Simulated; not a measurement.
# ZnS (F-43m): S_i (4-fold void), q = 0, part 2 of 2

One charge state (0) of a self-interstitial in ZnS (F-43m), run in a cell of 54 host atoms with 1 S put in.

Plane-wave PAW DFT, r2SCAN; relaxation and single points of a defect supercell.

So far. Step 2 (Geometry, r2SCAN): Among the atoms that came to bonding distance: S54–S55 2.08 Å (from 2.70).

**3. Single point on the relaxed structure**

Level of this step: plane-wave PAW DFT, r2SCAN; single point of a neutral defect supercell on the structure relaxed with r2SCAN; PAW set soft_1.

Defect states can disperse in a cell of this size, so the energy is taken again at a 2×2×2 shifted mesh, on the relaxed structure. This run also reports how far each state near the gap is spread.

The sampling is now a 2×2×2 shifted mesh.

q0.point/input.yaml

```yaml
crystal:
  checkpoint: "../q0.relax.run"
  host: checkpoint
basis:
  ecutwfc: 500
  xc_grid: 2
hamiltonian:
  xc: r2scan
  pseudopotentials: { kind: paw, paw: { folder: soft_1 } }
kpoints:
  mp_grid: { grid: [2, 2, 2], shift: [0.5, 0.5, 0.5] }
scf:
  occupations: { method: fermi_dirac, width: 0.01 }
  max_iter: 60
output:
  forces: true
  eigenvalues: true
  charged_corrections:
    epsilon: 6.09
    static_epsilon: 9.21
    defect_position: [0.083333, 0.75, 0.75]
  eigenstates: { localisation: true }
  populations: true
  band_densities: [{ bands: [v1, v1] }, { bands: [c1, c1] }]
  write_density: true
  write_potential: true
  volumetric_format: npy
checkpoint:
  read: "../q0.relax.run"
  write: "../q0.point.run"
  compress: false
  write_wavefunctions: false
  write_every: 100000
```

Started as:

```
> dft run input.yaml --threads 8 --pin off --max-ram 15073MiB --backend cpu --events-out ev --progress --plain --runs-dir out
```

Numbers of over 12 decimals in the logs are rounded to 6 here.

The log of the run:

```text
[...]
crystal.checkpoint: the structure is that of <dir>, a `relax` run, at its step 20: its result, under r2scan at a charge of 0 e; 55 atoms read, 0 with a starting moment; crystal.structure_sha256 for this input is
[...]
Crystal: 55 atoms, lattice volume = 1057.178 Å³
Basis set: ecut = 500 eV, 26813 PW (Γ), exchange–correlation on 180×180×180 points (8 copies of the dense FFT grid, shifted against one another)
Bands: 301, of which v1, the nominal top of the filled ones, is band 246 counted from 1 (245 counted from 0)
Symmetry: 1 space group operations
[...]
k-points: 4 of 8 (time reversal used)
[...]
Stability of the state it starts from, as read at its close in the unpolarized treatment: not read negative (Ritz values of 1 − χ₀K, real part plus size of imaginary part, from 1.0 to 1.6, by its mixing steps under no symmetry)
[...]
SCF iter   9: F=-115206.234576 eV  HF=-115206.234576 eV  |F-HF|=1.46e-10  |Δ(HF+E_count)|=   3.34e-8  Δρ=1.39e-6  dr2=2.00e-8  dr2_τ=4.11e-10  ethr=2.03e-11  ⟨swp⟩=9.0  Hψ=8643  notcnv=0
SCF 1 converged in 9 iterations: F = -115206.234576 eV  dr2 = 2.00e-8
[...]
SCF converged after 9 iterations
Free energy (F): -115206.234576 eV
[...]
Internal energy: -115206.234576 eV  (E = F + TS)
E sigma→0 (E₀):  -115206.234576 eV
Fermi energy:    7.621454 eV
[...]
--- Forces (eV/Å), atoms counted from 1 ---
  atom   1  Zn     0.03222644     0.01887844     0.01264178
  atom   2  S     -0.03077172    -0.02491395    -0.00749365
  [... 2 atoms left out ...]
  atom   5  Zn     0.00562378     0.01800932     0.02976708
  [... 4 atoms left out ...]
  atom  10  S     -0.03002777    -0.03035578    -0.03088555
  [... 1 atom left out ...]
  atom  12  S     -0.03298434     0.00702804    -0.00791197
  atom  13  Zn     0.02307168     0.03727406     0.00407967
  [... 2 atoms left out ...]
  atom  16  S     -0.08783864    -0.07283638     0.05433058
  atom  17  Zn     0.02235133     0.02374846     0.02742498
  [... 17 atoms left out ...]
  atom  35  Zn     0.04203357     0.01611574     0.03997492
  [... 12 atoms left out ...]
  atom  48  S     -0.01749933    -0.02469430    -0.02200979
  [... 3 atoms left out ...]
  atom  52  S     -0.00888168    -0.01324862    -0.02217233
  [... 2 atoms left out ...]
  atom  55  S      0.21966928     0.01770142    -0.23807687
  max |Σ_I F_I| component: 3.44e-4 eV/Å
--- Band table (eV) ---
[...]
[... further k-points left out ...]
--- Löwdin populations: 55 sites ---
  site symbol       q [e]
     0     Zn     10.6623
     1      S      7.1336
  [... 2 atoms left out ...]
     4     Zn     10.6652
  [... 4 atoms left out ...]
     9      S      7.1329
  [... 1 atom left out ...]
    11      S      7.1264
    12     Zn     10.6628
  [... 2 atoms left out ...]
    15      S      7.1109
    16     Zn     10.6723
  [... 17 atoms left out ...]
    34     Zn     10.6742
  [... 12 atoms left out ...]
    47      S      7.1239
  [... 3 atoms left out ...]
    51      S      7.1255
  [... 2 atoms left out ...]
    54      S      6.6302
  spilling = 0.010772 (of n_electrons = 492.000000)
--- Band densities, each state counted as filled ---
  window                                       electrons  max residual (eV)  cut levels
  bands: [v1, v1]                               2.000000             3.1e-9           0
  bands: [c1, c1]                               2.000000             3.7e-4           0
```

Run time: 2 min. Hardware: 8 threads of Arm Neoverse V2, shared host; peak memory 7.3 GiB; 15 min of CPU time.

Reading the cycles: dr2 is the Hartree energy of the density residual (eV), the measure of convergence; HF is the Harris–Foulkes estimate of the energy, which meets the free energy F at convergence.

Under r2SCAN at a 2×2×2 shifted mesh the largest force component on this structure is 0.24 eV/Å, so it isn't at rest in these settings.

States next to the filling edge at the first k-point, on the run's own zero (eigenstates.tsv). The participation number counts the atoms that a state is spread over, of 55; bands count from 0.

| spin | band | energy (eV) | occupation | participation | largest share on | share |
| --- | --- | --- | --- | --- | --- | --- |
| both | 240 | 5.228 | 2.00 | 39.6 | S28 | 0.05 |
| both | 241 | 5.273 | 2.00 | 42.3 | S12 | 0.05 |
| both | 242 | 5.633 | 2.00 | 40.1 | S8 | 0.04 |
| both | 243 | 5.684 | 2.00 | 42.2 | S12 | 0.04 |
| both | 244 | 5.918 | 2.00 | 7.2 | S54 | 0.30 |
| both | 245 | 6.191 | 2.00 | 5.3 | S55 | 0.34 |
| both | 246 | 8.902 | 0.00 | 52.6 | Zn17 | 0.02 |
| both | 247 | 9.626 | 0.00 | 48.8 | Zn1 | 0.03 |
| both | 248 | 9.701 | 0.00 | 44.9 | Zn37 | 0.04 |
| both | 249 | 9.789 | 0.00 | 38.9 | S55 | 0.05 |
| both | 250 | 9.861 | 0.00 | 43.3 | Zn5 | 0.05 |

Under r2SCAN at the first k-point of a 2×2×2 shifted mesh, the highest filled state is spread over 5 of 55 atoms, and the lowest empty one, 2.71 eV above it, is spread over 53 of 55 atoms.

Valence electrons by atom (Löwdin), nearest atoms first, with the excess over far atoms of the same element, which can also hold differences between inequivalent host sites (the log counts sites from 0):

| atom | distance from the centre (Å) | electrons | excess |
| --- | --- | --- | --- |
| S55 | 1.90 | 6.630 | -0.501 |
| Zn13 | 2.24 | 10.663 | -0.011 |
| Zn17 | 2.38 | 10.672 | -0.001 |
| Zn35 | 2.42 | 10.674 | 0.001 |
| Zn5 | 2.46 | 10.665 | -0.008 |
| S48 | 2.71 | 7.124 | -0.007 |
| S16 | 2.75 | 7.111 | -0.020 |
| S10 | 2.75 | 7.133 | 0.002 |

Smooth density of the highest filled band in the ac plane at fractional y = 0.750, through the centre.

Ten steps, logarithmic in the rise over the least value, from '_' (0.000 Å⁻³) to '@' (0.060 Å⁻³), each cell a mean:
```
**++==::....________........______________________......__..==++
%%%%##++::::..__________....______________________________--++##
@@@@@@##==::::....________________________________________::++##
%%@@@@%%**::..::..________________________________________..==**
**##%%##**--......__________________________________________::==
--++++**++--..________________________________________________..
..::--====--::..________________________________________________
____....::::....________________________________________________
__________..____________________________________________________
____________________........____________________________________
____________________..::::..____________________________________
____________________..........__________________________________
________________________....____________________________________
..______________________________________________________........
::..______________________________________________________..::::
::....__________________________________..__________________....
......________________________________........__________________
______________________________________........__________________
________________________________________________..........______
______________________________________________..::--====--::..__
______________________________________________::--++****++==::..
____________________________________________..::--++**####**==::
____________________..________________________..::==++******==::
::..________________......______________________..::--====--::..
```
Columns run along a (11.4 Å), rows up along c (11.4 Å).

Smooth density of the lowest empty band in the ac plane at fractional y = 0.750, through the centre.

Values in units of 1e-3 Å⁻³, 13 rows by 16 columns, each cell a mean:
```
7.2 2.9 0.5 0.9 1.6 1.9 1.9 1.2 1.2 1.9 2.1 2.0 1.0 0.6 1.3 4.1
3.0 1.2 1.8 1.5 1.8 2.7 2.2 0.9 0.4 1.2 3.0 3.4 1.6 0.4 0.4 1.8
0.7 3.8 8.4 6.2 3.4 3.2 3.1 1.8 0.6 0.6 2.1 3.8 3.4 1.6 0.5 0.4
1.2 2.7 5.9 6.9 4.9 4.0 3.6 2.6 1.4 0.9 1.6 3.0 3.9 3.6 2.2 1.2
1.3 1.1 1.6 2.4 2.3 2.6 2.9 2.0 1.3 0.9 1.0 1.8 2.1 2.7 3.0 1.7
1.5 0.8 0.3 0.4 0.8 1.5 1.7 0.9 0.4 0.5 1.1 1.4 0.9 0.6 1.1 1.7
1.4 1.3 0.7 0.3 0.5 1.0 1.4 1.0 0.4 0.3 1.1 1.8 1.3 0.5 0.3 0.7
1.1 1.5 1.4 1.1 0.9 1.3 1.6 1.6 1.1 0.8 1.7 2.7 2.6 1.7 0.8 0.7
1.1 1.1 1.3 1.9 1.8 1.9 1.9 1.5 1.5 1.5 2.1 3.3 3.0 2.4 1.8 1.0
1.1 0.7 0.5 1.1 2.4 2.6 2.2 1.1 0.8 1.2 1.8 2.8 2.3 1.4 1.3 1.2
1.1 1.0 0.4 0.4 1.4 3.0 2.8 1.3 0.4 0.5 1.2 2.0 1.6 0.7 0.3 0.6
1.0 1.3 1.0 0.7 1.0 2.1 2.8 2.1 1.0 0.6 0.8 1.1 1.0 0.5 0.4 0.5
2.2 1.6 1.1 1.3 1.4 2.0 2.3 2.1 1.8 1.4 1.4 1.3 0.9 1.0 1.3 1.5
```
Columns run along a (11.4 Å), rows up along c (11.4 Å).

Electrostatic potential energy in the ac plane at fractional y = 0.750, through the centre. With pseudopotentials it is smooth inside the atoms' cores, unlike the true potential.

Ten even steps from '_' (-8 eV) to '@' (11 eV), each cell a mean:
```
++##%%@@@@@@@@##==____::##%%@@@@@@%%##::____==%%@@@@@@@@@@%%**++
++**##%%@@@@@@@@##==..::**%%@@@@@@@@%%**--..==##%%@@@@@@@@%%##**
######%%@@@@@@@@@@%%######%%@@@@@@@@@@%%%%####%%%%@@@@@@@@@@@@%%
@@%%%%%%@@@@@@@@@@@@@@%%%%@@@@@@@@@@@@@@@@@@%%@@@@@@@@@@@@@@@@@@
@@@@@@@@@@@@@@@@@@@@@@@@@@@@@@@@@@@@@@@@@@@@@@@@@@@@@@@@@@@@@@@@
@@@@@@@@@@@@@@@@@@@@@@@@@@@@@@@@@@@@@@@@@@@@@@@@@@@@@@@@@@@@@@@@
@@@@@@@@@@@@@@%%####%%@@@@@@@@@@@@%%######%%@@@@@@@@@@@@%%####%%
**%%@@@@@@@@%%##++--==##%%@@@@@@@@%%**--::++##@@@@@@@@%%##++::--
..**%%@@@@@@@@%%++____--##%%@@@@@@%%##::____==%%@@@@@@@@%%++____
..++##@@@@@@@@@@##++::::**%%@@@@@@@@%%**--..==##%%@@@@@@@@%%++::
**##%%@@@@@@@@@@@@%%######%%@@@@@@@@@@@@%%####%%%%@@@@@@@@@@%%##
%%%%@@@@@@@@@@@@@@@@@@%%%%@@@@@@@@@@@@@@@@@@%%@@@@@@@@@@@@@@@@@@
@@@@@@@@@@@@@@@@@@@@@@@@@@@@@@@@@@@@@@@@@@@@@@@@@@@@@@@@@@@@@@@@
@@@@@@@@@@@@@@@@@@@@@@@@@@@@@@@@@@@@@@@@@@@@@@@@@@@@@@@@@@@@@@@@
%%@@@@@@@@@@%%%%####%%@@@@@@@@@@@@%%%%####%%@@@@@@@@@@@@%%####%%
**%%@@@@@@@@%%##==..--##%%@@@@@@@@%%**--::==##%%@@@@@@@@##++::--
..**%%@@@@@@@@##==____::##%%@@@@@@%%##::____--##@@@@@@@@%%**..__
::++%%@@@@@@@@%%##==..::**%%@@@@@@@@%%**::__..**%%@@@@@@@@%%**::
####%%@@@@@@@@@@@@%%##**##%%@@@@@@@@@@%%##****##%%@@@@@@@@@@%%##
@@%%@@@@@@@@@@@@@@@@@@%%%%@@@@@@@@@@@@@@@@%%%%%%@@@@@@@@@@@@@@@@
@@@@@@@@@@@@@@@@@@@@@@@@@@@@@@@@@@@@@@@@@@@@@@@@@@@@@@@@@@@@@@@@
@@@@@@@@@@@@@@@@@@@@@@@@@@@@@@@@@@@@@@@@@@@@@@@@@@@@@@@@@@@@@@@@
@@@@@@@@@@@@%%%%####%%@@@@@@@@@@@@%%######%%@@@@@@@@@@@@@@%%%%%%
%%%%@@@@@@@@%%##==..--##%%@@@@@@@@%%**::::++##@@@@@@@@@@%%%%####
```
Columns run along a (11.4 Å; values clipped at the 3rd and 97th percentile), rows up along c (11.4 Å).

From the caveats of place-levels on the r2SCAN run of this state at a 2×2×2 shifted mesh, each cut to its opening words:

- charge 0: its alignment with the host at atomic sites is doubtful: a part of the defect, S at [0.8486, 0.9131, 0.0213], stands 3.57 Å off the defect's place or the [...]
- charge 0: the far atoms show a dipole or second moment of the defect's charge, for which the correction takes or leaves out 0.108 eV: further moments aren't read, and [...]

**4. What came out**

```yaml
charge: 0
total_moment: none, the run has no spin polarisation
energy_gained_in_the_first_finished_relaxation_of_this_state_as_set_up: 4.60 eV, from the start as set up
largest_displacement_from_the_places_given_at_the_start: 1.91 Å
neighbours_of_s55: S 2.08, Zn 2.23, Zn 2.36, Zn 2.80, S 2.92, S 3.23, S 3.29 Å
highest_filled_state_at_the_first_k_point: spread over 5 of 55 atoms
lowest_empty_state_at_the_first_k_point: 2.71 eV above it, spread over 53 of 55 atoms
```

What this shows: At charge 0 the cell relaxes by 4.60 eV from its start (a figure that depends in part on that start) in its first finished relaxation; after the last one (r2SCAN) atoms stand up to 1.91 Å from the places given at the start; at the first k-point the highest filled state is spread over 5 of 55 atoms and the lowest empty one lies 2.71 eV above it. place-levels (r2SCAN) holds charge 0 at 0 μB, and puts (+1/0) at 0.28 eV and (0/−1) at 3.64 eV (no change of the lowest state) above the valence top, with a gap of 2.70 eV. The energy fell by 4.595 eV from the randomly displaced start; against the sites as typed, S55 ends farthest off, by 1.91 Å, once the mean shift is taken out. S55 ends 1.90 Å from where it was put, so the defect's name tells the start alone. Keep in mind: r2SCAN makes the gap too small and tends to spread out bound carriers; force components of up to 0.24 eV/Å remain in a run at the final settings.

[Logs are printed without paths, hosts, clocks, repeated set-up lines and the standing remarks that a program may print on its own settings, such as how far it seeks lower states.]

[Hosts, paths, dates, database ids (printed as entryN), source tags and the programs' standing remarks are cut or masked in the printed files.]

[A defect's name tells the site on which it was built; relaxed atoms can leave that site.]

[For some hosts the program warned that the k-mesh of the response run may be too coarse for force constants and the static dielectric constant; such warnings are not shown here.]
